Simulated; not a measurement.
# CaO (Fm-3m): V_O, q = +2, part 2 of 2

Aim: the structure, spin and electronic states of V_O in CaO (Fm-3m) with charge +2. The model is a cell of 54 host atoms with 1 O taken out.

Plane-wave PAW DFT, r2SCAN; relaxation and single points of a defect supercell at fixed charge in a uniform background.

So far: The structure; Geometry, r2SCAN.

## Step 3: Levels and charges at this geometry

Level of this step: plane-wave PAW DFT, r2SCAN; single point of a charged defect supercell on the structure relaxed with r2SCAN; PAW set soft_1.

Defect states can disperse in a cell of this size, so the energy is taken again at a 2×2×2 shifted mesh, on the relaxed structure. This run also reports how far each state near the gap is spread.

The sampling is now a 2×2×2 shifted mesh.

Contents of qp2.point/input.yaml:

```yaml
crystal:
  checkpoint: "../qp2.relax.run"
  host: checkpoint
total_charge: 2
basis:
  ecutwfc: 500
  xc_grid: 2
hamiltonian:
  xc: r2scan
  pseudopotentials: { kind: paw, paw: { folder: soft_1 } }
kpoints:
  mp_grid: { grid: [2, 2, 2], shift: [0.5, 0.5, 0.5] }
scf:
  occupations: { method: fermi_dirac, width: 0.01 }
  max_iter: 60
output:
  forces: true
  eigenvalues: true
  charged_corrections:
    epsilon: 3.85
    static_epsilon: 16.67
    defect_position: [0.5, 0.5, 0.5]
  eigenstates: { localisation: true }
  populations: true
  band_densities: [{ bands: [v1, v1] }, { bands: [c1, c1] }]
  write_density: true
  write_potential: true
  volumetric_format: npy
checkpoint:
  read: "../qp2.relax.run"
  write: "../qp2.point.run"
  compress: false
  write_wavefunctions: false
  write_every: 100000
```

Started as:

```console
dft run input.yaml --threads 4 --pin off --max-ram 15073MiB --backend cpu --events-out ev --progress --plain --runs-dir out
```

Numbers of over 12 decimals in the logs are rounded to 6 here.

Output:

```text
[...]
crystal.checkpoint: the structure is that of <dir>, a `relax` run, at its step 4: its result, under r2scan at a charge of 2 e; 53 atoms read, 0 with a starting moment; crystal.structure_sha256 for this input is
[...]
Crystal: 53 atoms, lattice volume = 711.349 Å³
Basis set: ecut = 500 eV, 18149 PW (Γ), exchange–correlation on 150×150×150 points (8 copies of the dense FFT grid, shifted against one another)
Bands: 265, of which v1, the nominal top of the filled ones, is band 212 counted from 1 (211 counted from 0)
Symmetry: 1 space group operations
[...]
k-points: 4 of 8 (time reversal used)
[...]
Stability of the state it starts from, as read at its close in the unpolarized treatment: not read negative (Ritz values of 1 − χ₀K, real part plus size of imaginary part, from 1.1 to 2.2, by its mixing steps under no symmetry)
[...]
SCF iter   6: F=-64087.657603 eV  HF=-64087.657603 eV  |F-HF|=1.72e-8  |Δ(HF+E_count)|=   1.43e-7  Δρ=2.65e-6  dr2=4.98e-8  dr2_τ=4.40e-9  ethr=2.36e-11  ⟨swp⟩=20.5  Hψ=8434  notcnv=0
SCF 1 converged in 6 iterations: F = -64087.657603 eV  dr2 = 4.98e-8
[...]
SCF converged after 6 iterations
Free energy (F): -64087.657603 eV
[...]
Internal energy: -64087.657603 eV  (E = F + TS)
E sigma→0 (E₀):  -64087.657603 eV
Fermi energy:    9.083115 eV
[...]
--- Forces (eV/Å), atoms counted from 1 ---
  atom   1  Ca     0.00175312    -0.00028056    -0.00112333
  atom   2  O      0.00164006     0.00201350     0.00135213
  [... 7 atoms left out ...]
  atom  10  O      0.00079017    -0.00713958    -0.00691287
  [... 5 atoms left out ...]
  atom  16  O      0.00701430    -0.00589005     0.00044020
  [... 5 atoms left out ...]
  atom  22  O     -0.00638640     0.00189518    -0.00758461
  [... 3 atoms left out ...]
  atom  26  O     -0.00665659    -0.00719992     0.00049115
  [... 1 atom left out ...]
  atom  28  Ca    -0.00577757    -0.00312272     0.03013385
  [... 3 atoms left out ...]
  atom  32  Ca    -0.00406915     0.03142306    -0.00314557
  [... 1 atom left out ...]
  atom  34  Ca    -0.02939957     0.00295865     0.00376837
  [... 9 atoms left out ...]
  atom  44  Ca     0.03208271    -0.00443620    -0.00369095
  [... 1 atom left out ...]
  atom  46  Ca     0.00177568    -0.03085515     0.00254504
  [... 3 atoms left out ...]
  atom  50  Ca     0.00302231     0.00245152    -0.03113969
  [... 3 atoms left out ...]
  max |Σ_I F_I| component: 1.30e-2 eV/Å
--- Charged-cell corrections in eV (Makov–Payne, q = +2.000 e, ε = 3.850 of the electrons, 16.670 with the ions) ---
[...]
E_corr1          = +2.420284  (monopole, q²α_M/2εL)
  F Makov-Payne    = n/a  (the rows are of the electrons' constant alone; dft place-levels tells what screens the charge)
[...]
--- Band table (eV) ---
[...]
[... further k-points left out ...]
--- Löwdin populations: 53 sites ---
  site symbol       q [e]
     0     Ca      8.3177
     1      O      7.3644
  [... 7 atoms left out ...]
     9      O      7.3599
  [... 5 atoms left out ...]
    15      O      7.3600
  [... 5 atoms left out ...]
    21      O      7.3599
  [... 3 atoms left out ...]
    25      O      7.3599
  [... 1 atom left out ...]
    27     Ca      8.3242
  [... 3 atoms left out ...]
    31     Ca      8.3242
  [... 1 atom left out ...]
    33     Ca      8.3242
  [... 9 atoms left out ...]
    43     Ca      8.3242
  [... 1 atom left out ...]
    45     Ca      8.3242
  [... 3 atoms left out ...]
    49     Ca      8.3242
  [... 3 atoms left out ...]
  spilling = 0.018429 (of n_electrons = 424.000000)
--- Band densities, each state counted as filled ---
  window                                       electrons  max residual (eV)  cut levels
  bands: [v1, v1]                               2.000000             1.4e-9           1
  bands: [c1, c1]                               2.000000             5.0e-4           0
```

The job ended after 98 s (4 threads of Arm Neoverse V2, shared host; peak memory 4.4 GiB; 6.4 min of CPU time).

Under r2SCAN at a 2×2×2 shifted mesh the largest force component on this structure is 0.03 eV/Å.

States next to the filling edge at the first k-point, on the run's own zero (eigenstates.tsv). The participation number counts the atoms that a state is spread over, of 53; bands count from 0.

```
spin  band  energy (eV)  occupation  participation  largest share on  share
both   206        7.586        2.00           18.2                O2   0.10
both   207        7.586        2.00           18.2                O2   0.10
both   208        7.601        2.00           18.9                O4   0.08
both   209        7.682        2.00           21.5                O2   0.07
both   210        7.818        2.00           21.8               O47   0.07
both   211        7.818        2.00           21.8               O20   0.07
both   212       10.341        0.00            9.5              Ca28   0.13
both   213       12.596        0.00           45.0              Ca11   0.03
both   214       12.596        0.00           45.0              Ca23   0.03
both   215       12.610        0.00           41.9               Ca1   0.04
both   216       13.070        0.00           43.8              Ca11   0.03
```

Under r2SCAN at the first k-point of a 2×2×2 shifted mesh, the highest filled state is spread over 22 of 53 atoms, and the lowest empty one, 2.52 eV above it, is spread over 9 of 53 atoms.

Valence electrons by atom (Löwdin), nearest atoms first, with the excess over far atoms of the same element, which can also hold differences between inequivalent host sites (the log counts sites from 0):

```
atom  distance from the centre (Å)  electrons  excess
Ca32                          2.53      8.324  -0.002
Ca28                          2.53      8.324  -0.002
Ca44                          2.53      8.324  -0.002
Ca34                          2.53      8.324  -0.002
Ca50                          2.53      8.324  -0.002
Ca46                          2.53      8.324  -0.002
 O26                          3.28      7.360  -0.001
 O10                          3.28      7.360  -0.001
```

Smooth density of the highest filled band in the ac plane at fractional y = 0.500, through the centre, with atoms of O within 0.45 Å of it.

Values in units of 1e-2 Å⁻³, 13 rows by 16 columns, each cell a mean:
```
0.0 0.1 0.1 0.0 0.0 0.0 0.2 0.2 0.0 0.0 0.0 0.4 0.8 0.2 0.0 0.0
0.0 0.5 2.1 1.0 0.1 0.1 0.7 3.5 1.0 0.1 0.0 0.5 4.5 5.4 0.4 0.0
0.0 0.2 2.2 2.4 0.3 0.0 0.1 1.0 4.2 1.3 0.1 0.0 0.7 6.4 4.3 0.4
0.0 0.0 0.1 0.3 0.2 0.0 0.0 0.0 0.4 0.5 0.1 0.0 0.0 0.3 0.9 0.4
0.0 0.2 0.1 0.0 0.0 0.0 0.0 0.0 0.0 0.0 0.0 0.1 0.2 0.0 0.0 0.0
0.1 1.0 2.5 0.2 0.0 0.0 0.0 0.0 0.0 0.0 0.0 0.4 2.2 1.2 0.0 0.0
0.0 0.3 3.0 3.5 0.4 0.0 0.0 0.0 0.0 0.0 0.0 0.1 1.2 4.4 1.3 0.1
0.0 0.0 0.2 1.4 0.6 0.1 0.0 0.0 0.0 0.0 0.0 0.0 0.0 0.9 1.2 0.2
0.1 0.1 0.1 0.1 0.1 0.0 0.1 0.1 0.0 0.0 0.0 0.0 0.0 0.0 0.1 0.0
0.3 1.4 1.5 0.1 0.0 0.1 0.6 1.2 0.2 0.0 0.0 0.2 0.5 0.4 0.1 0.0
0.1 1.7 8.5 3.6 0.3 0.0 0.4 3.4 3.4 0.5 0.0 0.1 1.5 3.9 0.7 0.0
0.0 0.1 1.3 4.9 1.1 0.1 0.0 0.1 2.0 1.3 0.1 0.0 0.2 1.1 0.7 0.1
0.0 0.0 0.1 0.3 0.3 0.1 0.0 0.0 0.1 0.1 0.1 0.0 0.0 0.0 0.1 0.0
```
Columns run along a (10.0 Å), rows up along c (10.0 Å). Atoms in or near the plane, at fractional coordinates: O at (0.17, 0.17), O at (0.17, 0.50), O at (0.17, 0.83), O at (0.50, 0.17), O at (0.50, 0.83), O at (0.83, 0.17), O at (0.83, 0.50), O at (0.83, 0.83).

Smooth density of the lowest empty band in the ac plane at fractional y = 0.500, through the centre, with atoms of O within 0.45 Å of it.

Values in Å⁻³, 13 rows by 16 columns, each cell a mean:
```
0.00 0.00 0.00 0.00 0.00 0.00 0.00 0.00 0.00 0.00 0.00 0.00 0.00 0.00 0.00 0.00
0.00 0.00 0.01 0.00 0.00 0.00 0.00 0.01 0.01 0.00 0.00 0.00 0.00 0.00 0.00 0.00
0.00 0.00 0.01 0.02 0.00 0.00 0.00 0.01 0.02 0.00 0.00 0.00 0.00 0.00 0.00 0.00
0.00 0.00 0.00 0.00 0.00 0.01 0.01 0.01 0.00 0.00 0.00 0.00 0.00 0.00 0.00 0.00
0.00 0.00 0.00 0.00 0.01 0.03 0.06 0.06 0.04 0.01 0.00 0.00 0.00 0.00 0.00 0.00
0.00 0.00 0.00 0.00 0.01 0.04 0.10 0.12 0.11 0.06 0.01 0.00 0.00 0.00 0.00 0.00
0.00 0.00 0.01 0.02 0.00 0.02 0.08 0.13 0.14 0.11 0.05 0.01 0.01 0.02 0.01 0.00
0.00 0.00 0.00 0.00 0.00 0.00 0.03 0.08 0.11 0.10 0.06 0.02 0.00 0.00 0.00 0.00
0.00 0.00 0.00 0.00 0.00 0.00 0.00 0.02 0.04 0.05 0.03 0.01 0.00 0.00 0.00 0.00
0.00 0.00 0.00 0.00 0.00 0.00 0.00 0.00 0.00 0.01 0.01 0.00 0.00 0.00 0.00 0.00
0.00 0.00 0.00 0.00 0.00 0.00 0.00 0.01 0.02 0.00 0.00 0.00 0.01 0.01 0.00 0.00
0.00 0.00 0.00 0.00 0.00 0.00 0.00 0.00 0.01 0.00 0.00 0.00 0.00 0.00 0.01 0.00
0.00 0.00 0.00 0.00 0.00 0.00 0.00 0.00 0.00 0.00 0.00 0.00 0.00 0.00 0.00 0.00
```
Columns run along a (10.0 Å), rows up along c (10.0 Å). Atoms in or near the plane, at fractional coordinates: O at (0.17, 0.17), O at (0.17, 0.50), O at (0.17, 0.83), O at (0.50, 0.17), O at (0.50, 0.83), O at (0.83, 0.17), O at (0.83, 0.50), O at (0.83, 0.83).

Valence density in the ac plane at fractional y = 0.500, through the centre, with atoms of O within 0.45 Å of it. It is the smooth field of the valence electrons, not physical close to the nuclei.

Ten steps, logarithmic in the rise over the least value, from '0' (0.0 e/Å³) to '9' (7.2 e/Å³), each cell a mean:
```
1122211111122211111122221111
1244432111234432111234543111
1357864211247775211246886321
1257997421247997421136998631
1136898531135898631124799742
1123577531113577532112466642
1111234321111234421111133332
1111112211000112211111111211
1222211110000000111122211111
1245532100000000001234542111
1357875210000000001246875311
1247997421000000000136998531
1135898531000000000124798642
1113566531100000000012466542
1111234321100000000011233332
1111111111111100000111111211
1222211111123221001123221111
1345532111245543111235543111
1357874211247886311246886321
1258997421247998521136998631
1136898531125798631124798642
1123566531112466532112456532
1111234321111223321111123321
1111111111111111111111111111
```
Columns run along a (10.0 Å), rows up along c (10.0 Å). Atoms in or near the plane, at fractional coordinates: O at (0.17, 0.17), O at (0.17, 0.50), O at (0.17, 0.83), O at (0.50, 0.17), O at (0.50, 0.83), O at (0.83, 0.17), O at (0.83, 0.50), O at (0.83, 0.83).

From the caveats of place-levels on the r2SCAN run of this state at a 2×2×2 shifted mesh, each cut to its opening words:

- charge +2: its alignment with the host at atomic sites is doubtful: the cell is too small to show whether the defect's potential has decayed: take a larger one

## Step 4: Results

| Property | Result |
| --- | --- |
| charge | +2 |
| total moment | none, the run has no spin polarisation |
| energy gained in the first finished relaxation of this state as set up | 2.47 eV, from the randomly displaced start |
| largest displacement from the ideal sites | 0.17 Å |
| atoms nearest to the centre | Ca 2.53, Ca 2.53, Ca 2.53, Ca 2.53, Ca 2.53, Ca 2.53 Å |
| correction by place-levels, image charge and alignment (r2SCAN) | 0.43 eV |
| highest filled state at the first k-point | spread over 22 of 53 atoms |
| lowest empty state at the first k-point | 2.52 eV above it, spread over 9 of 53 atoms |

At charge +2 the cell relaxes by 2.47 eV from its start (a figure that depends in part on that start) in its first finished relaxation; after the last one (r2SCAN) atoms stand up to 0.17 Å from the ideal sites; at the first k-point the highest filled state is spread over 22 of 53 atoms and the lowest empty one lies 2.52 eV above it. place-levels (r2SCAN) holds charge +2 at 0 μB, and puts (+2/+1) at 1.50 eV above the valence top, with a gap of 4.18 eV. The energy fell by 2.473 eV from the randomly displaced start; against the sites as typed, Ca44 ends farthest off, by 0.17 Å, once the mean shift is taken out. Against a neutral run at the same places, place-levels reads the difference in charge as narrow (0.87 Å where it is widest against the cell, wide from 1.42 Å); the carrier so read can be that of either run. What this leaves open: r2SCAN makes the gap too small and tends to spread out bound carriers.

[Logs are printed without paths, hosts, clocks, repeated set-up lines and the standing remarks that a program may print on its own settings, such as how far it seeks lower states.]

[Hosts, paths, dates, database ids (printed as entryN), source tags and the programs' standing remarks are cut or masked in the printed files.]

[A defect's name tells the site on which it was built; relaxed atoms can leave that site.]

[For some hosts the program warned that the k-mesh of the response run may be too coarse for force constants and the static dielectric constant; such warnings are not shown here.]
